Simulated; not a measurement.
## CdCl2 (model structure): what the settings do to the optical spectrum

Aim: to see which settings the spectrum of CdCl2 (model structure) depends on, and what each costs. The cell was made here by substitution or stacking, whether or not such a phase is known.

Calculated with an electronic-structure code; DFT, PBE, plane-wave PAW, default files, scalar-relativistic, independent-particle optical response without local fields.

## (1) Set-up

The cell holds 3 atoms: 1 Cd and 2 Cl. Its edges and angles: a = 3.925 Å, b = 3.925 Å, c = 29.459 Å, α = 90.0°, β = 90.0°, γ = 90.0°. All Zn replaced by Cd in a single layer of ZnCl2. Vacuum lies along c. The height across the vacuum is the one that the program set for its solve, not the one typed.

## (2) Relaxation

Spectra hang on bond lengths, so the cell is first brought to its minimum.

This step: DFT, PBE, plane-wave PAW, default files, scalar-relativistic, relaxation.

File input.yaml:

```yaml
crystal:
  lattice:
    - [3.92472393, 0.0, 0.0]
    - [0.0, 3.92472393, 0.0]
    - [0.0, 0.0, 18.6675]
  atoms:
    - { symbol: Cd, position: [0.0, 0.0, 0.5] }
    - { symbol: Cl, position: [0.5, 0.0, 0.57578716] }
    - { symbol: Cl, position: [0.0, 0.5, 0.42421284] }
  periodic: [true, true, false]
kpoints:
  mp_grid: { grid: [7, 7, 1] }
scf:
  occupations: { method: fermi_dirac, width: 0.05 }
hamiltonian:
  xc: pbe
  pseudopotentials: { kind: paw }
output:
  forces: true
  stress: true
relax:
  f_tol: 0.02
  max_steps: 50
  cell: {}
```

Run with:

```sh
dft run input.yaml --threads 4 --pin off --max-ram 8192MiB --backend cpu --events-out ev --progress --plain --runs-dir out
```

Numbers of over 12 decimals in the logs are rounded to 6 here.

The log of the run:

```text
[...]
--- Relaxed structure (6 steps of the walk, 6 accepted, 1 SCFs on fresh bases) ---
  F+E_penalty+E_count = -10416.62402287 eV   max|allowed force component| = 8.579e-4 eV/Å   (the final SCF, on the basis selected at the relaxed cell)
  cell:  # Å, volume = 489.1229 Å³
    - [4.074739, 0, 0]
    - [0, 4.074739, 0.0]
    - [0, 0.0, 29.4590272372]
  atoms:
    - { symbol: Cd, position: [0, 0, 0.316838] }
    - { symbol: Cl, position: [0.5, 0, 0.366521] }
    - { symbol: Cl, position: [0, 0.5, 0.267156] }
[key lines of the parts left out:]
SCF converged after 6 iterations
Free energy (F): -10416.624023 eV
Fermi energy:    -6.078289 eV
P = ½ c Tr σ = 0.0045 N/m
```

Elapsed: 20 s, on 4 threads of AMD EPYC 7R43, shared host; peak memory 0.73 GiB.

With the open boundary the program solves in a cell lengthened to 29.5 Å along the normal; volumes below are of that cell.

Step by step:

| step | energy less that of the first step (eV) | largest force component (eV/Å) | volume (Å³) |
| --- | --- | --- | --- |
| 1 | 0.0000 | 0.8314 | 453.77 |
| 2 | -0.1132 | 0.0461 | 462.76 |
| 3 | -0.1183 | 0.0110 | 468.80 |
| 4 | -0.1241 | 0.0499 | 483.59 |
| 5 | -0.1248 | 0.0261 | 488.43 |
| 6 | -0.1250 | 0.0009 | 489.12 |
| 7* | -0.1258 | 0.0009 | 489.12 |

Relaxation steps marked * repeat the geometry before them on a plane-wave basis chosen anew for their cell, so energy and pressure can jump there.

Forces are held to the 8 operations that the run works with; a distortion that breaks them can't arise in this run.

| cell as run | before | after | change |
| --- | --- | --- | --- |
| a (Å) | 3.925 | 4.075 | +3.8 % |
| b (Å) | 3.925 | 4.075 | +3.8 % |

The atoms that moved most (Å, along periodic axes as changes of fractional coordinates times the final cell, across vacuum about the mean position):

| atom | dx | dy | dz | length |
| --- | --- | --- | --- | --- |
| Cl3 | 0.000 | 0.000 | -0.049 | 0.049 |
| Cl2 | 0.000 | 0.000 | 0.049 | 0.049 |

Final coordinates:

```cif
data_structure
_symmetry_space_group_name_H-M 'P 1'
_symmetry_Int_Tables_number 1
_cell_length_a 4.0747
_cell_length_b 4.0747
_cell_length_c 29.4590
_cell_angle_alpha 90.000
_cell_angle_beta 90.000
_cell_angle_gamma 90.000
_cell_volume 489.12
loop_
_atom_site_label
_atom_site_type_symbol
_atom_site_fract_x
_atom_site_fract_y
_atom_site_fract_z
_atom_site_occupancy
Cd1 Cd 0.00000 0.00000 0.31684 1
Cl2 Cl 0.50000 0.00000 0.36652 1
Cl3 Cl 0.00000 0.50000 0.26716 1
```

The relaxation ends with a largest force component of 8.6e-4 eV/Å.

## (3) Spectrum

With the density converged, the vertical transitions are summed over the zone.

This step: DFT, PBE, plane-wave PAW, default files, scalar-relativistic, independent-particle optical response without local fields.

File input.yaml:

```yaml
crystal:
  lattice:
    - [4.0747388429, 0.0, 0.0]
    - [0.0, 4.0747388429, 0.0]
    - [0.0, 0.0, 17.93]
  atoms:
    - { symbol: Cd, position: [0.0, 0.0, 0.5] }
    - { symbol: Cl, position: [0.5, 0.0, 0.5816279707] }
    - { symbol: Cl, position: [0.0, 0.5, 0.4183720293] }
kpoints:
  mp_grid: { grid: [7, 7, 1] }
scf:
  occupations: { method: fixed }
hamiltonian:
  xc: pbe
  pseudopotentials: { kind: paw }
output:
  optics:
    e_range: [0, 10]
    de: 0.05
    sigma: 0.05
    nscf_kmesh: { grid: [12, 12, 1] }
    bands: { spectra_wanted_up_to: 10 }
```

The log of the run:

```text
[...]
Crystal: 3 atoms, lattice volume = 297.701 Å³
Basis set: ecut = 420 eV, 5851 PW (Γ)
Bands: 21, of which v1, the nominal top of the filled ones, is band 17 counted from 1 (16 counted from 0)
[...]
k-points: 10 of 49
[...]
SCF 1 converged in 8 iterations: F = -10416.624038 eV  dr2 = 8.53e-12
[...]
SCF converged after 8 iterations
Free energy (F): -10416.624038 eV
[...]
Fermi energy:    -4.996699 eV
[...]
(head of the table of spectra)
# eps_inf(xx yy zz) = 1.728607 1.728607 1.701016
# eps_inf_bands = all
# eps_inf_summed_bands(xx yy zz) = 1.651277 1.651277 1.625021
# eps_inf_completed(xx yy zz) = 1.728607 1.728607 1.701016
# k_sum = mesh_cells
# eps2_relative_error = 0.0018
# eps_inf_relative_error = 0.0060
# f_sum_n_eff(xx yy zz) = 11.880440 11.880440 11.982412 of n_electrons = 34.000000
# f_sum_n_eff_momentum_only(xx yy zz) = 13.056665 13.056665 13.373433
# n_bands = 37
# n_bands_set_by = photon_energy
# valid_up_to_ev = 13.927282
# evaluated_top_ev = 116.150000
# all_electron_strengths = true
# band_completion = completed
# lanczos_steps = 12
# wanted_up_to_ev = 10.000000
# change_inside_cells = 0.0023 (estimated)
```

Elapsed: 32 s, on 4 threads; peak memory 0.92 GiB.

Read-outs, printed or worked out from the files:

| Item | Value |
| --- | --- |
| static polarisability along x | 1.040 Å |
| onset (0.5 % absorbance, or the direct gap if higher) | 3.646 eV |
| strongest absorbance peak | 8.120 eV |
| peak absorbance | 12.52 % |
| least direct gap on the mesh | 3.646 eV |
| bands summed | 37 |
| spectra valid up to | 13.93 eV |
| program's estimate of the k-sum error in Im epsilon | 0.18 % |
| electrons in the f-sum | 11.88 |

The absorbance of the free sheet, E ∥ x or y has structure finer than the step of the table below, so its rows give means over 0.25 eV, whole bins alone (the curve runs from 0 to 10 eV). Peaks (eV: height): 5.400: 7.55, 6.950: 5.17, 8.100: 12.3, 8.650: 9.48.

Table of absorbance of the free sheet, E ∥ x or y by photon energy; means over each step:

photon energy (eV), absorbance of the free sheet, E ∥ x or y (%) and a bar:
```
     3.25        0.0 
     3.50        0.1 
     3.75        1.3 ####
     4.00        1.4 ####
     4.25        1.4 ####
     4.50        1.6 #####
     4.75        2.4 #######
     5.00        2.6 ########
     5.25        4.8 ###############
     5.50        5.3 #################
     5.75        3.2 ##########
     6.00        2.6 ########
     6.25        2.8 #########
     6.50        2.6 ########
     6.75        2.6 ########
     7.00        3.9 ############
     7.25        3.0 #########
     7.50        4.0 #############
     7.75        6.9 ######################
     8.00        9.6 ##############################
     8.25        9.3 #############################
     8.50        6.2 ###################
     8.75        8.4 ##########################
     9.00        7.6 ########################
     9.25        4.7 ###############
     9.50        6.9 ######################
     9.75        7.8 ########################
```

## (4) Coarser mesh, 6×6×1

A change of the response mesh tests the sum over the zone.

Changes to input.yaml since step 3:

```diff
@@ -21,3 +21,3 @@
     sigma: 0.05
-    nscf_kmesh: { grid: [12, 12, 1] }
+    nscf_kmesh: { grid: [6, 6, 1] }
     bands: { spectra_wanted_up_to: 10 }
```

The log of the run:

```text
[...]
Crystal: 3 atoms, lattice volume = 297.701 Å³
Basis set: ecut = 420 eV, 5851 PW (Γ)
Bands: 21, of which v1, the nominal top of the filled ones, is band 17 counted from 1 (16 counted from 0)
[...]
k-points: 10 of 49
[...]
SCF 1 converged in 8 iterations: F = -10416.624038 eV  dr2 = 8.53e-12
[...]
SCF converged after 8 iterations
Free energy (F): -10416.624038 eV
[...]
Fermi energy:    -4.996699 eV
[...]
(head of the table of spectra)
# eps_inf(xx yy zz) = 1.729838 1.729838 1.701061
# eps_inf_bands = all
# eps_inf_summed_bands(xx yy zz) = 1.651265 1.651265 1.625226
# eps_inf_completed(xx yy zz) = 1.729838 1.729838 1.701061
# k_sum = mesh_cells
# eps2_relative_error = 0.0025
# eps_inf_relative_error = 0.0081
# f_sum_n_eff(xx yy zz) = 11.882387 11.882387 11.990729 of n_electrons = 34.000000
# f_sum_n_eff_momentum_only(xx yy zz) = 13.050870 13.050870 13.390038
# n_bands = 37
# n_bands_set_by = photon_energy
# valid_up_to_ev = 13.927282
# evaluated_top_ev = 116.150000
# all_electron_strengths = true
# band_completion = completed
# lanczos_steps = 15
# wanted_up_to_ev = 10.000000
# change_inside_cells = 0.0044 (estimated)
```

Elapsed: 21 s, on 4 threads; peak memory 0.86 GiB.

Read-outs, printed or worked out from the files:

```
static polarisability along x                       : 1.041 Å
strongest absorbance peak                           : 8.121 eV
peak absorbance                                     : 12.53 %
program's estimate of the k-sum error in Im epsilon : 0.25 %
```

The absorbance of the free sheet has structure finer than the step of the table below, so its rows give means over 0.25 eV, whole bins alone (the curve runs from 0 to 10 eV). Peaks (eV: height): base run 5.400: 7.55, 6.950: 5.17, 8.100: 12.3, 8.650: 9.48; coarser mesh, 6×6×1 5.400: 7.56, 6.950: 5.18, 8.100: 12.3, 8.650: 9.49.

The runs together. Table of absorbance of the free sheet by photon energy; means over each step:

| photon energy (eV) | base run (%) | coarser mesh, 6×6×1 (%) |
| --- | --- | --- |
| 3.25 | 0 | 0 |
| 3.50 | 0.0663 | 0.0663 |
| 3.75 | 1.31 | 1.31 |
| 4.00 | 1.42 | 1.42 |
| 4.25 | 1.39 | 1.39 |
| 4.50 | 1.55 | 1.55 |
| 4.75 | 2.37 | 2.37 |
| 5.00 | 2.64 | 2.64 |
| 5.25 | 4.81 | 4.81 |
| 5.50 | 5.29 | 5.29 |
| 5.75 | 3.16 | 3.16 |
| 6.00 | 2.62 | 2.62 |
| 6.25 | 2.79 | 2.79 |
| 6.50 | 2.56 | 2.56 |
| 6.75 | 2.62 | 2.61 |
| 7.00 | 3.92 | 3.92 |
| 7.25 | 2.99 | 2.99 |
| 7.50 | 4.04 | 4.04 |
| 7.75 | 6.90 | 6.90 |
| 8.00 | 9.61 | 9.61 |
| 8.25 | 9.31 | 9.31 |
| 8.50 | 6.22 | 6.22 |
| 8.75 | 8.41 | 8.41 |
| 9.00 | 7.65 | 7.65 |
| 9.25 | 4.73 | 4.73 |
| 9.50 | 6.91 | 6.90 |
| 9.75 | 7.83 | 7.82 |

The static polarisability stays at 1.04 Å, the least direct gap stays at 3.65 eV, the onset stays at 3.65 eV and the strongest peak stays at 8.12 eV, in 65 % of the base run's time.

## (5) What came out

| Item | Value |
| --- | --- |
| static polarisability along x | 1.04 Å |
| onset (0.5 % absorbance, or the direct gap if higher) | 3.65 eV |
| strongest absorbance peak | 8.12 eV |
| peak absorbance | 12.5 % |

What this shows: The static polarisability changes by under 1 % in “coarser mesh, 6×6×1”. In the base run the highest peak of the absorbance is 12.5 % of normally incident light, at 8.12 eV (E ∥ x, up to 10 eV). Excitons and phonon-assisted transitions are missing, and so are local fields; PBE gaps are as a rule too small, which pulls the onset down and the polarisability up. In the base run ε includes the program's bounded estimate of what the bands above those summed add. In the base run the cell is 17.9 Å high, and the in-plane polarisability is (ε − 1) times that height over 4π; a run in another cell uses its own height.

[Logs are printed without paths, hosts, clocks, repeated set-up lines and the standing remarks that a program may print on its own settings, such as how far it seeks lower states.]

[Hosts, paths, dates, database ids (printed as entryN), source tags and the programs' standing remarks are cut or masked in the printed files.]
